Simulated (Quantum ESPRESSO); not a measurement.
# The (001) face of hcp Sc (6-atom slab): surface electronic structure, part 6 of 6

How far below the vacuum do the levels of the (001) face of hcp Sc (6-atom slab) lie, and where along the normal do they sit?

Quantum ESPRESSO 7.5; DFT, PBEsol, plane waves, ultrasoft GBRV pseudopotentials, scalar-relativistic.

So far, work function, upper face (eV): step 5 (planar potential and vacuum level) 3.52.

## Step 7: Other settings: self-consistent run

The geometry of step 4 again, with the cutoff, the density grid and the k-mesh changed.

This step: DFT, PBEsol, plane waves, ultrasoft GBRV pseudopotentials, scalar-relativistic; changed: ecutwfc = 60, K_POINTS = [8, 8, 1] (Quantum ESPRESSO 7.5).

Other settings are tried.

scf.in reads:

```
&control
  calculation = 'scf'
  prefix = 'pes'
  outdir = './tmp'
  pseudo_dir = './pp'
  tprnfor = .true.
/
&system
  ibrav = 0
  nat = 6
  ntyp = 1
  ecutwfc = 60.0
  ecutrho = 300.0
  occupations = 'smearing'
  nbnd = 43
  smearing = 'fd'
  degauss = 0.00367
/
&electrons
  conv_thr = 3.6e-08
  mixing_beta = 0.3
  electron_maxstep = 120
  mixing_mode = 'local-TF'
/
ATOMIC_SPECIES
Sc 44.9559 sc_pbesol_v1.uspp.F.UPF
CELL_PARAMETERS angstrom
 3.309000120 0.000000000 0.000000000
 -1.654500060 2.865676830 0.000000000
 0.000000000 0.000000000 29.183250050
ATOMIC_POSITIONS crystal
Sc 0.333333330 0.666666670 0.715433980
Sc 0.666666670 0.333333330 0.631987000
Sc 0.333333330 0.666666670 0.545174030
Sc 0.666666670 0.333333330 0.454825970
Sc 0.333333330 0.666666670 0.368013000
Sc 0.666666670 0.333333330 0.284566020
K_POINTS automatic
8 8 1 0 0 0
```

Launch:

```bash
$ OMP_NUM_THREADS=1 mpirun -n 4 pw.x -nk 4 -in scf.in > scf.out
```

What it wrote:

```text
[banner, memory and clock lines left out]
Program PWSCF v.7.5 starts

          URL

     Message from routine setup:
     using ibrav=0 with symmetry is DISCOURAGED, use correct ibrav instead

     G-vector sticks info

     bravais-lattice index     =            0
     lattice parameter (alat)  =       6.2531  a.u.
     unit-cell volume          =    1867.4727 (a.u.)^3
     number of atoms/cell      =            6
     number of atomic types    =            1
     number of electrons       =        66.00
     number of Kohn-Sham states=           43
     kinetic-energy cutoff     =      60.0000  Ry
     charge density cutoff     =     300.0000  Ry
     scf convergence threshold =      3.6E-08
     mixing beta               =       0.3000
     number of iterations used =            8  local-TF  mixing
     Exchange-correlation= SLA  PW   PSX  PSC
                           (   1   4  10   8   0   0   0)

     celldm(1)=   6.253104  celldm(2)=   0.000000  celldm(3)=   0.000000
     celldm(4)=   0.000000  celldm(5)=   0.000000  celldm(6)=   0.000000

     crystal axes: (cart. coord. in units of alat)
               a(1) = (   1.000000   0.000000   0.000000 )
               a(2) = (  -0.500000   0.866025   0.000000 )
               a(3) = (   0.000000   0.000000   8.819356 )

     reciprocal axes: (cart. coord. in units 2 pi/alat)
               b(1) = (  1.000000  0.577351 -0.000000 )
               b(2) = (  0.000000  1.154701  0.000000 )
               b(3) = (  0.000000 -0.000000  0.113387 )

     PseudoPot. # 1 for Sc read from file:
     ./pp/sc_pbesol_v1.uspp.F.UPF
     Pseudo is Ultrasoft + core correction, Zval = 11.0
     Generated by new atomic code, or converted to UPF format
     Using radial grid of  849 points,  6 beta functions with:
                l(1) =   0
                l(2) =   0
                l(3) =   1
                l(4) =   1
                l(5) =   2
                l(6) =   2
     Q(r) pseudized with  6 coefficients,  rinner =    1.200   1.200   1.200
                                                       1.200   1.200

     atomic species   valence    mass     pseudopotential
     Sc               11.00    44.95590     Sc( 1.00)

     12 Sym. Ops., with inversion, found

   Cartesian axes

     site n.     atom                  positions (alat units)
         1        Sc     tau(   1) = (  -0.0000000   0.5773500   6.3096670  )
         2        Sc     tau(   2) = (   0.5000000   0.2886750   5.5737183  )
         3        Sc     tau(   3) = (  -0.0000000   0.5773500   4.8080839  )
         4        Sc     tau(   4) = (   0.5000000   0.2886750   4.0112721  )
         5        Sc     tau(   5) = (  -0.0000000   0.5773500   3.2456377  )
         6        Sc     tau(   6) = (   0.5000000   0.2886750   2.5096890  )

     number of k points=    10  Fermi-Dirac smearing, width (Ry)=  0.0037
                       cart. coord. in units 2pi/alat
        k(    1) = (   0.0000000   0.0000000   0.0000000), wk =   0.0312500
        k(    2) = (   0.0000000   0.1443376   0.0000000), wk =   0.1875000
        k(    3) = (   0.0000000   0.2886753   0.0000000), wk =   0.1875000
        k(    4) = (   0.0000000   0.4330129   0.0000000), wk =   0.1875000
        k(    5) = (   0.0000000  -0.5773505   0.0000000), wk =   0.0937500
        k(    6) = (   0.1250000   0.2165065   0.0000000), wk =   0.1875000
        k(    7) = (   0.1250000   0.3608441   0.0000000), wk =   0.3750000
        k(    8) = (   0.1250000   0.5051817   0.0000000), wk =   0.3750000
        k(    9) = (   0.2500000   0.4330129   0.0000000), wk =   0.1875000
        k(   10) = (   0.2500000   0.5773505   0.0000000), wk =   0.1875000

     Dense  grid:   163769 G-vectors     FFT dimensions: (  36,  36, 320)

     Smooth grid:   117475 G-vectors     FFT dimensions: (  32,  32, 288)

     Check: negative core charge=   -0.000002

     Initial potential from superposition of free atoms

     starting charge      65.9865, renormalised to      66.0000

     negative rho (up, down):  5.655E-04 0.000E+00
     Starting wfcs are   78 randomized atomic wfcs

     per-process dynamical memory:   136.8 Mb

     Self-consistent Calculation

     iteration #  1     ecut=    60.00 Ry     beta= 0.30
     Davidson diagonalization with overlap
     ethr =  1.00E-02,  avg # of iterations =  2.0

     negative rho (up, down):  9.593E-06 0.000E+00

     total energy              =    -565.44924453 Ry
     estimated scf accuracy    <       3.55600026 Ry

     iteration #  2     ecut=    60.00 Ry     beta= 0.30
     Davidson diagonalization with overlap
     ethr =  5.39E-03,  avg # of iterations =  1.0

     negative rho (up, down):  1.305E-08 0.000E+00

     total energy              =    -565.29804168 Ry
     estimated scf accuracy    <       1.83924029 Ry

     iteration #  3     ecut=    60.00 Ry     beta= 0.30
     Davidson diagonalization with overlap
     ethr =  2.79E-03,  avg # of iterations =  1.0

     total energy              =    -565.34162242 Ry
     estimated scf accuracy    <       0.19297182 Ry

     iteration #  4     ecut=    60.00 Ry     beta= 0.30
     Davidson diagonalization with overlap
     ethr =  2.92E-04,  avg # of iterations =  7.2

     total energy              =    -565.33808487 Ry
     estimated scf accuracy    <       0.09774579 Ry

     iteration #  5     ecut=    60.00 Ry     beta= 0.30
     Davidson diagonalization with overlap
     ethr =  1.48E-04,  avg # of iterations =  3.1

     total energy              =    -565.34061449 Ry
     estimated scf accuracy    <       0.31427061 Ry

     iteration #  6     ecut=    60.00 Ry     beta= 0.30
     Davidson diagonalization with overlap
     ethr =  1.48E-04,  avg # of iterations =  1.8

     total energy              =    -565.34308116 Ry
     estimated scf accuracy    <       0.05128806 Ry

     iteration #  7     ecut=    60.00 Ry     beta= 0.30
     Davidson diagonalization with overlap
     ethr =  7.77E-05,  avg # of iterations =  1.8

     total energy              =    -565.35645203 Ry
     estimated scf accuracy    <       0.18955613 Ry

     iteration #  8     ecut=    60.00 Ry     beta= 0.30
     Davidson diagonalization with overlap
     ethr =  7.77E-05,  avg # of iterations =  1.7

     total energy              =    -565.35181341 Ry
     estimated scf accuracy    <       0.44500116 Ry

     iteration #  9     ecut=    60.00 Ry     beta= 0.30
     Davidson diagonalization with overlap
     ethr =  7.77E-05,  avg # of iterations =  1.0

     total energy              =    -565.34628484 Ry
     estimated scf accuracy    <       0.40282420 Ry

[...]
total energy              =    -565.34093413 Ry
     estimated scf accuracy    <       0.00867118 Ry

     iteration # 13     ecut=    60.00 Ry     beta= 0.30
     Davidson diagonalization with overlap
     ethr =  1.31E-05,  avg # of iterations =  5.1

     negative rho (up, down):  7.970E-03 0.000E+00

     total energy              =    -565.34153397 Ry
     estimated scf accuracy    <       0.02021980 Ry

     iteration # 14     ecut=    60.00 Ry     beta= 0.30
     Davidson diagonalization with overlap
     ethr =  1.31E-05,  avg # of iterations =  1.5

     negative rho (up, down):  7.517E-03 0.000E+00

     total energy              =    -565.34165338 Ry
     estimated scf accuracy    <       0.00312590 Ry

     iteration # 15     ecut=    60.00 Ry     beta= 0.30
     Davidson diagonalization with overlap
     ethr =  4.74E-06,  avg # of iterations =  2.3

     negative rho (up, down):  1.706E-03 0.000E+00

     total energy              =    -565.34163473 Ry
     estimated scf accuracy    <       0.00099464 Ry

     iteration # 16     ecut=    60.00 Ry     beta= 0.30
     Davidson diagonalization with overlap
     c_bands:  1 eigenvalues not converged
     ethr =  1.51E-06,  avg # of iterations =  6.2

     negative rho (up, down):  1.285E-03 0.000E+00

     total energy              =    -565.34165438 Ry
     estimated scf accuracy    <       0.00281093 Ry

     iteration # 17     ecut=    60.00 Ry     beta= 0.30
     Davidson diagonalization with overlap
     ethr =  1.51E-06,  avg # of iterations =  1.5

     negative rho (up, down):  6.899E-04 0.000E+00

     total energy              =    -565.34163975 Ry
     estimated scf accuracy    <       0.00296037 Ry

     iteration # 18     ecut=    60.00 Ry     beta= 0.30
     Davidson diagonalization with overlap
     ethr =  1.51E-06,  avg # of iterations =  1.2

     negative rho (up, down):  4.815E-04 0.000E+00

     total energy              =    -565.34161602 Ry
     estimated scf accuracy    <       0.00126081 Ry

     iteration # 19     ecut=    60.00 Ry     beta= 0.30
     Davidson diagonalization with overlap
     ethr =  1.51E-06,  avg # of iterations =  1.3

     negative rho (up, down):  4.814E-04 0.000E+00

     total energy              =    -565.34164023 Ry
     estimated scf accuracy    <       0.00000820 Ry

     iteration # 20     ecut=    60.00 Ry     beta= 0.30
     Davidson diagonalization with overlap
     ethr =  1.24E-08,  avg # of iterations =  6.5

     negative rho (up, down):  4.763E-04 0.000E+00

     total energy              =    -565.34164476 Ry
     estimated scf accuracy    <       0.00000128 Ry

     iteration # 21     ecut=    60.00 Ry     beta= 0.30
     Davidson diagonalization with overlap
     ethr =  1.94E-09,  avg # of iterations =  3.6

     negative rho (up, down):  4.723E-04 0.000E+00

     total energy              =    -565.34164516 Ry
     estimated scf accuracy    <       0.00000027 Ry

     iteration # 22     ecut=    60.00 Ry     beta= 0.30
     Davidson diagonalization with overlap
     ethr =  4.06E-10,  avg # of iterations =  3.6

     negative rho (up, down):  4.843E-04 0.000E+00

     total energy              =    -565.34164516 Ry
     estimated scf accuracy    <       0.00000038 Ry

     iteration # 23     ecut=    60.00 Ry     beta= 0.30
     Davidson diagonalization with overlap
     ethr =  4.06E-10,  avg # of iterations =  1.9

     negative rho (up, down):  4.877E-04 0.000E+00

     total energy              =    -565.34164517 Ry
     estimated scf accuracy    <       0.00000005 Ry

     iteration # 24     ecut=    60.00 Ry     beta= 0.30
     Davidson diagonalization with overlap
     ethr =  7.39E-11,  avg # of iterations =  5.2

     negative rho (up, down):  4.693E-04 0.000E+00

     End of self-consistent calculation

          k = 0.0000 0.0000 0.0000 ( 14769 PWs)   bands (ev):

   -46.1608 -46.1608 -45.8458 -45.8148 -45.5881 -45.5878 -24.9831 -24.9821
   -24.7149 -24.7149 -24.7149 -24.7149 -24.7004 -24.5342 -24.4199 -24.4199
   -24.3913 -24.3913 -24.2926 -24.2578 -24.1553 -24.1553 -24.1551 -24.1551
    -1.6506  -1.2540  -0.6460   0.1368   0.9816   1.5294   3.4052   3.4116
     3.9834   4.2568   4.5627   4.6869   4.6871   4.7131   4.7131   4.8736
     4.8739   4.8847   4.8848

          k = 0.0000 0.1443 0.0000 ( 14699 PWs)   bands (ev):

   -46.1556 -46.1556 -45.8395 -45.8106 -45.5835 -45.5833 -24.9741 -24.9736
   -24.7589 -24.7581 -24.7245 -24.7245 -24.6860 -24.5415 -24.4495 -24.4377
   -24.4314 -24.3992 -24.2841 -24.2623 -24.1923 -24.1902 -24.1640 -24.1638
    -1.3145  -0.9252  -0.3304   0.4377   1.2649   1.8091   3.4451   3.4554
     3.7253   3.9795   4.3266   4.4392   4.4678   4.5707   4.7455   4.8700
     4.9081   4.9823   5.0405

          k = 0.0000 0.2887 0.0000 ( 14647 PWs)   bands (ev):

   -46.1431 -46.1431 -45.8240 -45.8008 -45.5724 -45.5723 -24.9542 -24.9541
   -24.8582 -24.8581 -24.7477 -24.7477 -24.6568 -24.5968 -24.5379 -24.4835
   -24.4584 -24.4191 -24.2837 -24.2811 -24.2758 -24.2605 -24.1851 -24.1846
    -0.3863  -0.0309   0.5075   1.2035   1.9360   2.4285   3.2296   3.3176
     3.3698   3.6301   3.8115   3.8705   3.9029   4.4408   4.6164   4.8089
     4.9391   5.0240   5.0580

          k = 0.0000 0.4330 0.0000 ( 14648 PWs)   bands (ev):

   -46.1307 -46.1307 -45.8073 -45.7921 -45.5612 -45.5612 -24.9588 -24.9587
[...]
4.8299   4.9537   4.9751

          k = 0.0000-0.5774 0.0000 ( 14658 PWs)   bands (ev):

[...]
4.7441   4.9041   5.0198

          k = 0.1250 0.2165 0.0000 ( 14645 PWs)   bands (ev):

[...]
4.9397   5.0435   5.0974

          k = 0.1250 0.3608 0.0000 ( 14641 PWs)   bands (ev):

[...]
4.8296   4.9403   4.9746

          k = 0.1250 0.5052 0.0000 ( 14657 PWs)   bands (ev):

[...]
4.6264   4.7506   4.7636

          k = 0.2500 0.4330 0.0000 ( 14676 PWs)   bands (ev):

[...]
-24.5188 -24.4939 -24.3446 -24.3338 -24.2887 -24.2812 -24.2603 -24.2575
     1.5649   1.7722   2.0895   2.4527   2.7304   2.9495   2.9956   3.0645
     3.2090   3.2442   3.3677   3.4932   3.4967   4.1168   4.1341   4.3582
     4.4451   4.5697   4.6688

          k = 0.2500 0.5774 0.0000 ( 14638 PWs)   bands (ev):

   -46.1218 -46.1218 -45.7928 -45.7886 -45.5533 -45.5533 -24.9459 -24.9459
   -24.9203 -24.9202 -24.8696 -24.8695 -24.6692 -24.6537 -24.5972 -24.5513
   -24.5241 -24.5065 -24.3458 -24.3435 -24.2897 -24.2889 -24.2825 -24.2807
     2.3851   2.4826   2.6124   2.6133   2.6280   2.6819   2.8852   3.0175
     3.0855   3.3195   3.4501   3.7552   3.8217   3.8302   3.8713   4.1701
     4.2675   4.3459   4.4256

     the Fermi energy is     3.3564 ev

!    total energy              =    -565.34164520 Ry
     estimated scf accuracy    <       0.00000003 Ry
     smearing contrib. (-TS)   =      -0.00993261 Ry
     internal energy E=F+TS    =    -565.33171259 Ry

     The total energy is F=E-TS. E is the sum of the following terms:
     one-electron contribution =   -3716.75640558 Ry
     hartree contribution      =    1855.03707060 Ry
     xc contribution           =     -78.92426926 Ry
     ewald contribution        =    1375.31189166 Ry

     convergence has been achieved in  24 iterations

     negative rho (up, down):  4.693E-04 0.000E+00

     Forces acting on atoms (cartesian axes, Ry/au):

     atom    1 type  1   force =    -0.00000000   -0.00000000    0.00058427
     atom    2 type  1   force =    -0.00000000    0.00000000   -0.00007723
     atom    3 type  1   force =     0.00000000    0.00000000   -0.00740726
     atom    4 type  1   force =    -0.00000000    0.00000000    0.00740726
     atom    5 type  1   force =    -0.00000000    0.00000000    0.00007723
     atom    6 type  1   force =     0.00000000   -0.00000000   -0.00058427

     Total force =     0.010509     Total SCF correction =     0.000182

     XML data file, charge density, pseudopotentials, collected wavefunctions

                                        0.00s GPU  (     318 calls)
```

The job ended after 95 s (4 MPI ranks of Intel Xeon Platinum 8375C at 2.90GHz (Ice Lake), shared host; 6.3 min of CPU time).

Residual by cycle:

cycle, log10 residual and a bar from the least value:
```
        1        1.7 ##############################
        3        0.4 #########################
        5        0.6 ##########################
        7        0.4 #########################
        9        0.7 ##########################
       11        0.4 #########################
       14       -1.4 ###################
       16       -1.4 ##################
       18       -1.8 #################
       20       -4.8 ######
       22       -5.3 ####
       24       -6.4
```

The run finished with changed settings (ecutwfc = 60 and K_POINTS = [8, 8, 1]); it serves as a test.

## Step 8: Other settings: planar potential

pp.x writes the bare plus Hartree potential and average.x takes its planar mean, whose flat part in the vacuum is the vacuum level.

pp.in reads:

```
&inputpp
  prefix = 'pes'
  outdir = './tmp'
  filplot = 'v.dat'
  plot_num = 11
/
```

average.in reads:

```
1
v.dat
1.0
400
3
3.779
```

Launch:

```bash
$ OMP_NUM_THREADS=1 pp.x -in pp.in > pp.out
$ OMP_NUM_THREADS=1 average.x < average.in > average.out
```

What it wrote:

```text
[banner, memory and clock lines left out]
Program POST-PROC v.7.5 starts

          URL

     ./tmp/pes.save/

     IMPORTANT: XC functional enforced from input :
     Exchange-correlation= PBESOL
                           (   1   4  10   8   0   0   0)
     Any further DFT definition will be discarded
     Please, verify this is what you really want

     G-vector sticks info

     Check: negative core charge=   -0.000002

     negative rho (up, down):  4.693E-04 0.000E+00

     Calling punch_plot, plot_num =  11
     Writing data to file  v.dat
     Message from routine chdens:
     namelist plot not found or invalid, exiting
```

The job ended after 3.8 s (1 MPI rank).

The run finished with changed settings (ecutwfc = 60 and K_POINTS = [8, 8, 1]); it serves as a test.

## Step 9: Summary of results

```
work function          : 3.52 eV
states held at the top : 0.05 eV at Γ (46 % on each face); 0.05 eV at Γ (46 % on each face); 0.52 eV at M (45 % on each face); 0.52 eV at K (48 % on each face)
```

What this shows: The Fermi level of the (001) face of hcp Sc (6-atom slab) lies 3.52 eV below the vacuum. 6 levels of weight over 0.3 between −3.0 and 1.1 eV at the labelled points keep to the outer layers (over 36 % in the top region, under 6 % in the middle), as surface states do (in so thin a slab a quantum-well level with a node in the middle can look the same); of these the nearest to the zero is at 0.05 eV (Γ). Small or evenly spaced maxima in the DOS and spectra can be ripples of the k-mesh or the slab's few quantum-well levels. The slab's own atoms span 12.6 Å, so bulk bands appear as a few quantum-well levels, and states of the two faces can mix.

[Logs are printed without paths, hosts, clocks, repeated set-up lines and the standing remarks that a program may print on its own settings, such as how far it seeks lower states.]

[Hosts, paths, dates, database ids (printed as entryN), source tags and the programs' standing remarks are cut or masked in the printed files.]

[Maps of the electrostatic potential energy from the unnamed code leave out the sawtooth potential of an applied field or a dipole correction, so their vacuum need not be flat; work functions include it.]
